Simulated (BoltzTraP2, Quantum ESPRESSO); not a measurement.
# LaN: band edges, effective masses and transport

Wanted: the gap, valleys, effective masses and constant-relaxation-time transport of LaN.

Method: DFT LDA, scalar-relativistic, plane waves, GBRV ultrasoft pseudopotentials, in Quantum ESPRESSO 7.5.

Report form: the programs' logs are mostly left out.

**1. Set-up**

It takes space group P4/nmm (No. 129, tetragonal). Conventional cell: a = 4.458 Å, b = 4.458 Å, c = 3.756 Å, α = 90.00°, β = 90.00°, γ = 90.00°. La has 4 N at 2.44 Å nearest. Nearest to N lie 4 La at 2.44 Å. Farther neighbours and most contacts between anions are not listed.

**2. A first look on a coarse mesh**

A cheap first run: it tells metal from semiconductor and sets the mesh and the occupations of what follows.

Contents of probe.in:

```
&control
   calculation = 'scf'
   prefix = 'x'
   outdir = './tmp'
   pseudo_dir = './pseudo'
   tprnfor = .true.
   tstress = .true.
   verbosity = 'high'
/
&system
   ibrav = 0
   nat = 4
   ntyp = 2
   ecutwfc = 45.0
   ecutrho = 270.0
   occupations = 'smearing'
   smearing = 'gaussian'
   degauss = 0.01
/
&electrons
   conv_thr = 1.0d-07
   mixing_beta = 0.7
   electron_maxstep = 100
/
ATOMIC_SPECIES
 La    138.9055  La.upf
 N      14.0070  N.upf
CELL_PARAMETERS angstrom
     4.458485000    0.000000000    0.000000000
     0.000000000    4.458485000    0.000000000
     0.000000000    0.000000000    3.756109000
ATOMIC_POSITIONS crystal
 La     0.500000000   0.000000000   0.261490000
 La     0.000000000   0.500000000   0.738510000
 N      0.500000000   0.500000000   0.000000000
 N      0.000000000   0.000000000   0.000000000
K_POINTS automatic
 4 4 6 0 0 0
```

The run is started by

```sh
$ OMP_NUM_THREADS=1 mpirun -n 4 pw.x -nk 4 -in probe.in > probe.out
```

The job ended after 13 s (4 MPI ranks of Arm Neoverse V2, shared host; peak memory 0.16 GiB; 52 s of CPU time).

A gap read on the k-mesh alone can miss the band edges.

This step gave:

```yaml
free_energy: -3334.8400 eV
energy_per_atom: -833.7100 eV
volume_per_atom: 18.67 Å³
pressure: -6.321 GPa
gap_on_the_ground_state_mesh: 1.597 eV
```

Force by atom:

```
atom  x (eV/Å)  y (eV/Å)  z (eV/Å)   size
 La1     0.000     0.000    -0.209  0.209
 La2     0.000     0.000     0.209  0.209
  N3     0.000     0.000     0.000  0.000
  N4     0.000     0.000     0.000  0.000
```

The cell starts stretched (-6.3 GPa), and the mesh shows a gap of 1.60 eV.

**3. Relaxation**

Gaps and masses hang on the geometry, which is therefore relaxed at this level first.

Contents of relax.in:

```
&control
   calculation = 'vc-relax'
   prefix = 'x'
   outdir = './tmp'
   pseudo_dir = './pseudo'
   tprnfor = .true.
   tstress = .true.
   forc_conv_thr = 2.0d-05
   etot_conv_thr = 1.0d-07
   nstep = 40
/
&system
   ibrav = 0
   nat = 4
   ntyp = 2
   ecutwfc = 45.0
   ecutrho = 270.0
   occupations = 'fixed'
   nbnd = 18
/
&electrons
   conv_thr = 1.0d-11
   mixing_beta = 0.7
   electron_maxstep = 100
/
&ions
/
&cell
   press_conv_thr = 0.1
/
ATOMIC_SPECIES
 La    138.9055  La.upf
 N      14.0070  N.upf
CELL_PARAMETERS angstrom
     4.458485000    0.000000000    0.000000000
     0.000000000    4.458485000    0.000000000
     0.000000000    0.000000000    3.756109000
ATOMIC_POSITIONS crystal
 La     0.500000000   0.000000000   0.261490000
 La     0.000000000   0.500000000   0.738510000
 N      0.500000000   0.500000000   0.000000000
 N      0.000000000   0.000000000   0.000000000
K_POINTS automatic
 6 6 6 0 0 0
```

The run is started by

```sh
$ OMP_NUM_THREADS=1 mpirun -n 4 pw.x -nk 4 -in relax.in > relax.out
```

Run time: 3.4 min. Hardware: 4 MPI ranks; peak memory 0.18 GiB; 13 min of CPU time.

Relaxation path:

| step | energy less that of the first step (eV) | largest force (eV/Å) | volume (Å³) |
| --- | --- | --- | --- |
| 1 | 0.0000 | 0.2211 | 74.66 |
| 2 | -0.0661 | 0.2168 | 72.30 |
| 3 | -0.0836 | 0.4288 | 70.66 |
| 4 | -0.0938 | 0.4145 | 69.84 |
| 5 | -0.1063 | 0.3180 | 69.03 |
| 6 | -0.1194 | 0.1353 | 68.07 |
| 7 | -0.1254 | 0.0353 | 67.42 |
| 8 | -0.1269 | 0.0626 | 67.42 |
| 9 | -0.1277 | 0.0437 | 67.48 |
| 10 | -0.1279 | 0.0160 | 67.48 |
| 11 | -0.1279 | 0.0010 | 67.47 |
| 12 | -0.1279 | 0.0000 | 67.46 |
| 13 | -0.1256 | 0.0003 | 67.46 |

| conventional cell, symmetrised | before | after | change |
| --- | --- | --- | --- |
| a (Å) | 4.458 | 4.359 | -2.2 % |
| b (Å) | 4.458 | 4.359 | -2.2 % |
| c (Å) | 3.756 | 3.550 | -5.5 % |
| volume (Å³/atom) | 18.67 | 16.87 | -9.6 % |

The atoms that moved most (Å, as changes of fractional coordinates times the final cell):

```csv
atom,dx,dy,dz,length
La1,0.000,0.000,0.082,0.082
La2,0.000,0.000,-0.082,0.082
```

Final coordinates:

```xyz
4
Lattice="4.3593 0.0000 0.0000 0.0000 4.3593 0.0000 0.0000 0.0000 3.5500" Properties=species:S:1:pos:R:3 pbc="T T T"
La    2.1796    0.0000    1.0106
La    0.0000    2.1796    2.5394
N     2.1796    2.1796    0.0000
N     0.0000    0.0000    0.0000
```

Numbers from this step:

| Property | Result |
| --- | --- |
| free energy | -3334.9595 eV |
| energy per atom | -833.7399 eV |
| volume per atom | 16.87 Å³ |
| pressure | 0.04533 GPa |
| gap on the ground-state mesh | 1.176 eV |

The relaxation ends with a largest force of 3.0e-4 eV/Å.

**4. Ground state**

The self-consistent density of the unstrained cell, on which its band runs build.

Contents of scf.in:

```
&control
   calculation = 'scf'
   prefix = 'x'
   outdir = './tmp'
   pseudo_dir = './pseudo'
   tprnfor = .true.
   tstress = .true.
/
&system
   ibrav = 0
   nat = 4
   ntyp = 2
   ecutwfc = 45.0
   ecutrho = 270.0
   occupations = 'fixed'
   nbnd = 18
/
&electrons
   conv_thr = 1.0d-12
   mixing_beta = 0.7
   electron_maxstep = 100
/
ATOMIC_SPECIES
 La    138.9055  La.upf
 N      14.0070  N.upf
CELL_PARAMETERS angstrom
     4.359285046    0.000000000    0.000000000
     0.000000000    4.359285046    0.000000000
     0.000000000    0.000000000    3.550002041
ATOMIC_POSITIONS crystal
 La     0.500000000   0.000000000   0.284665445
 La     0.000000000   0.500000000   0.715334555
 N      0.500000000   0.500000000   0.000000000
 N      0.000000000   0.000000000   0.000000000
K_POINTS automatic
 6 6 6 0 0 0
```

The run is started by

```sh
$ OMP_NUM_THREADS=1 mpirun -n 4 pw.x -nk 4 -in scf.in > scf.out
```

Elapsed: 21 s, on 4 MPI ranks; peak memory 0.15 GiB.

At this level the gap is 1.18 eV on the k-mesh of the self-consistent run, which can miss the band edges.

**5. Band mesh and path**

A mesh of 14×14×16 points at fixed density shows where the extrema lie and feeds the interpolation.

nscf.in, as its differences from scf.in of step 4:

```diff
@@ -1,3 +1,4 @@
 &control
-   calculation = 'scf'
+  verbosity = 'high'
+   calculation = 'nscf'
    prefix = 'x'
@@ -5,6 +6,5 @@
    pseudo_dir = './pseudo'
-   tprnfor = .true.
-   tstress = .true.
 /
 &system
+  nbnd = 26
    ibrav = 0
@@ -15,5 +15,6 @@
    occupations = 'fixed'
-   nbnd = 18
 /
 &electrons
+  diago_full_acc = .true.
+  diago_thr_init = 1.0d-9
    conv_thr = 1.0d-12
@@ -35,2 +36,2 @@
 K_POINTS automatic
- 6 6 6 0 0 0
+ 14 14 16 0 0 0
```

The run is started by

```sh
$ OMP_NUM_THREADS=1 mpirun -n 4 pw.x -nk 4 -in nscf.in > nscf.out
```

Elapsed: 1.7 min, on 4 MPI ranks; peak memory 0.12 GiB; 6.8 min of CPU time.

Numbers from this step:

```yaml
gap_on_the_band_mesh: 1.173 eV
```

**6. Bands along a path**

The levels are followed along a path through the zone.

A path through the symmetry points, for the eye.

bands.in, as its differences from nscf.in of step 5:

```diff
@@ -2,3 +2,3 @@
   verbosity = 'high'
-   calculation = 'nscf'
+   calculation = 'bands'
    prefix = 'x'
@@ -35,3 +35,12 @@
  N      0.000000000   0.000000000   0.000000000
-K_POINTS automatic
- 14 14 16 0 0 0
+K_POINTS crystal
+ 75
+   0.000000000  0.000000000  0.000000000 1
+   0.000000000  0.062500000  0.000000000 1
+   0.000000000  0.125000000  0.000000000 1
+   0.000000000  0.187500000  0.000000000 1
+   0.000000000  0.250000000  0.000000000 1
+   0.000000000  0.312500000  0.000000000 1
+   0.000000000  0.375000000  0.000000000 1
+   0.000000000  0.437500000  0.000000000 1
+      [... 67 more points cut here ...]
```

The run is started by

```sh
$ OMP_NUM_THREADS=1 mpirun -n 4 pw.x -nk 4 -in bands.in > bands.out
```

It took 26 s on 4 MPI ranks; peak memory 0.12 GiB.

The electronic bands at the labelled points (eV, zero at the Fermi or highest occupied level of the dense run; v1 is the highest filled band, c1 the lowest empty one):

| point | v4 | v3 | v2 | v1 | c1 | c2 | c3 | c4 |
| --- | --- | --- | --- | --- | --- | --- | --- | --- |
| Γ | -1.26 | -1.18 | -0.26 | -0.26 | 1.17 | 2.29 | 2.52 | 3.08 |
| halfway | -1.50 | -1.18 | -0.69 | -0.55 | 1.93 | 2.21 | 2.51 | 3.08 |
| X | -1.23 | -1.23 | -1.01 | -1.01 | 2.12 | 2.12 | 2.76 | 2.76 |
| halfway | -1.75 | -1.75 | -0.90 | -0.90 | 2.11 | 2.11 | 3.06 | 3.06 |
| M | -1.54 | -1.54 | -0.77 | -0.77 | 1.86 | 1.86 | 2.77 | 2.77 |
| halfway | -1.77 | -1.69 | -1.59 | -0.04 | 1.84 | 2.43 | 2.69 | 3.10 |
| Γ | -1.26 | -1.18 | -0.26 | -0.26 | 1.17 | 2.29 | 2.52 | 3.08 |
| halfway | -2.01 | -2.01 | -0.84 | -0.84 | 1.60 | 2.64 | 3.55 | 3.55 |
| Z | -2.44 | -2.44 | -1.58 | -1.58 | 2.35 | 3.02 | 3.54 | 3.94 |
| halfway | -2.74 | -2.18 | -1.40 | -0.79 | 2.98 | 3.52 | 3.55 | 3.59 |
| R | -2.15 | -2.15 | -1.33 | -1.33 | 3.42 | 3.42 | 3.77 | 3.77 |
| halfway | -1.39 | -1.39 | -1.19 | -1.19 | 3.20 | 3.20 | 3.38 | 3.38 |
| A | -1.29 | -1.29 | -1.21 | -1.21 | 2.85 | 2.85 | 2.97 | 2.97 |
| halfway | -1.90 | -1.67 | -1.27 | -0.71 | 3.05 | 3.42 | 3.54 | 3.60 |
| Z | -2.44 | -2.44 | -1.58 | -1.58 | 2.35 | 3.02 | 3.54 | 3.94 |
| jump to X | -1.23 | -1.23 | -1.01 | -1.01 | 2.12 | 2.12 | 2.76 | 2.76 |
| halfway | -2.02 | -2.02 | -1.46 | -1.46 | 2.87 | 2.87 | 3.46 | 3.46 |
| R | -2.15 | -2.15 | -1.33 | -1.33 | 3.42 | 3.42 | 3.77 | 3.77 |
| jump to M | -1.54 | -1.54 | -0.77 | -0.77 | 1.86 | 1.86 | 2.77 | 2.77 |
| halfway | -1.42 | -1.42 | -1.07 | -1.07 | 2.83 | 2.83 | 3.23 | 3.23 |
| A | -1.29 | -1.29 | -1.21 | -1.21 | 2.85 | 2.85 | 2.97 | 2.97 |

The path shows an indirect gap of 1.17 eV (valence top between M and Γ, conduction bottom at Γ). The least direct gap is 1.43 eV.

**7. Search between mesh points**

An extremum need not lie on a mesh point. Small steps around each candidate give slope and curvature, and a Newton step moves towards the true extremum.

Edit bands.in of step 6 so:

```diff
@@ -36,11 +36,11 @@
 K_POINTS crystal
- 75
-   0.000000000  0.000000000  0.000000000 1
-   0.000000000  0.062500000  0.000000000 1
-   0.000000000  0.125000000  0.000000000 1
-   0.000000000  0.187500000  0.000000000 1
-   0.000000000  0.250000000  0.000000000 1
-   0.000000000  0.312500000  0.000000000 1
-   0.000000000  0.375000000  0.000000000 1
-   0.000000000  0.437500000  0.000000000 1
-      [... 67 more points cut here ...]
+ 38
+   0.357142857  0.357142857  0.000000000 1
+   0.392857143  0.357142857  0.000000000 1
+   0.357142857  0.392857143  0.000000000 1
+   0.357142857  0.357142857  0.029084078 1
+   0.382396671  0.382396671  0.000000000 1
+   0.382396671  0.331889044  0.000000000 1
+   0.382396671  0.357142857  0.020565549 1
+   0.382396671  0.357142857 -0.020565549 1
+      [... 30 more points cut here ...]
```

It took 13 s on 4 MPI ranks; peak memory 0.12 GiB.

**8. Search between mesh points**

Edit bands.in of step 7 so:

```diff
@@ -37,10 +37,10 @@
  38
-   0.357142857  0.357142857  0.000000000 1
-   0.392857143  0.357142857  0.000000000 1
-   0.357142857  0.392857143  0.000000000 1
-   0.357142857  0.357142857  0.029084078 1
-   0.382396671  0.382396671  0.000000000 1
-   0.382396671  0.331889044  0.000000000 1
-   0.382396671  0.357142857  0.020565549 1
-   0.382396671  0.357142857 -0.020565549 1
+   0.344827430  0.344827430  0.000000000 1
+   0.356732192  0.344827430  0.000000000 1
+   0.344827430  0.356732192  0.000000000 1
+   0.344827430  0.344827430  0.009694693 1
+   0.353245368  0.353245368  0.000000000 1
+   0.353245368  0.336409492  0.000000000 1
+   0.353245368  0.344827430  0.006855183 1
+   0.353245368  0.344827430 -0.006855183 1
       [... 30 more points cut here ...]
```

Run time: 11 s. Hardware: 4 MPI ranks; peak memory 0.12 GiB.

**9. Curvature at the band edges**

The curvature is taken from levels at small steps around each extremum, in 13 directions and at two step lengths.

Edit bands.in of step 8 so:

```diff
@@ -36,11 +36,11 @@
 K_POINTS crystal
- 38
-   0.344827430  0.344827430  0.000000000 1
-   0.356732192  0.344827430  0.000000000 1
-   0.344827430  0.356732192  0.000000000 1
-   0.344827430  0.344827430  0.009694693 1
-   0.353245368  0.353245368  0.000000000 1
-   0.353245368  0.336409492  0.000000000 1
-   0.353245368  0.344827430  0.006855183 1
-   0.353245368  0.344827430 -0.006855183 1
-      [... 30 more points cut here ...]
+ 159
+   0.000000000  0.000000000  0.000000000 1
+   0.005550414  0.000000000  0.000000000 1
+   0.000000000  0.005550414  0.000000000 1
+   0.000000000  0.000000000  0.004520003 1
+   0.003924735  0.003924735  0.000000000 1
+   0.003924735 -0.003924735  0.000000000 1
+   0.003924735  0.000000000  0.003196125 1
+   0.003924735  0.000000000 -0.003196125 1
+      [... 151 more points cut here ...]
```

Run time: 44 s. Hardware: 4 MPI ranks; peak memory 0.12 GiB.

This step gave:

```
gap                             : 1.165 eV
least direct gap at the extrema : 1.434 eV
```

Principal masses from central differences at 0.008 and 0.03 1/Å; none where several bands meet, where no mass tensor could be fitted or where the gap at the point is too small for a parabola; 0.04 and 0.08 1/Å away from Γ, where the plane-wave count jumps with k. Band extrema:

| band | point | k1 | k2 | k3 | valleys in the zone | degeneracy | E - E_VBM (eV) | direct gap there (eV) | m1 (m_e) | m2 (m_e) | m3 (m_e) | DOS mass of one valley (m_e) | conductivity mass (m_e) | non-parabolicity (1/eV) |
| --- | --- | --- | --- | --- | --- | --- | --- | --- | --- | --- | --- | --- | --- | --- |
| conduction | Γ | 0 | 0 | 0 | 1 | 1 | 1.165 | 1.434 | 0.394 | 0.394 | 1.65 | 0.635 | 0.528 | - |
| conduction | Γ-M 0.69 | 0.3453 | 0.3453 | 0 | 4 | 1 | 1.716 | 2.053 | 0.489 | 0.527 | 1.22 | 0.679 | 0.63 | - |
| valence | Γ-M 0.39 | 0.1932 | 0.1932 | 0 | 4 | 1 | 0 | 1.927 | 0.466 | 0.984 | 1.09 | 0.794 | 0.736 | - |

Cartesian directions of the cell. Directional masses, by row:

```
      band     point  branch from the edge  offset from the edge (eV)  m along 100 (m_e)  m along 010 (m_e)  m along 001 (m_e)  m along 110 (m_e)  m along 101 (m_e)  m along 011 (m_e)  m along 111 (m_e)
conduction         Γ                     1                          0              0.394              0.394               1.64              0.394              0.637              0.637              0.527
conduction  Γ-M 0.69                     1                          0              0.697              0.697              0.527               1.22                0.6                0.6              0.847
   valence  Γ-M 0.39                     1                          0               0.63               0.63               1.09              0.988              0.801              0.801               1.02
```

The band alignment (eV, zero at the valence-band maximum):

|  | energy (eV) |
| --- | --- |
| conduction Γ | 1.17 |
| conduction Γ-M 0.69 | 1.72 |
| valence Γ-M 0.39 | 0.00 |

The refined gap is 1.165 eV, 11 meV under the value on the ground-state mesh, which misses an extremum. Spin–orbit coupling is left out, and with these heavy atoms it can move the edges and change the masses.

(Part 1 of 3 ends here.)

[Launcher and loader lines and one remark on files are left out of these logs.]

[Logs are printed without paths, hosts, clocks, repeated set-up lines and the standing remarks that a program may print on its own settings, such as how far it seeks lower states.]

[Hosts, paths, dates, database ids (printed as entryN), source tags and the programs' standing remarks are cut or masked in the printed files.]
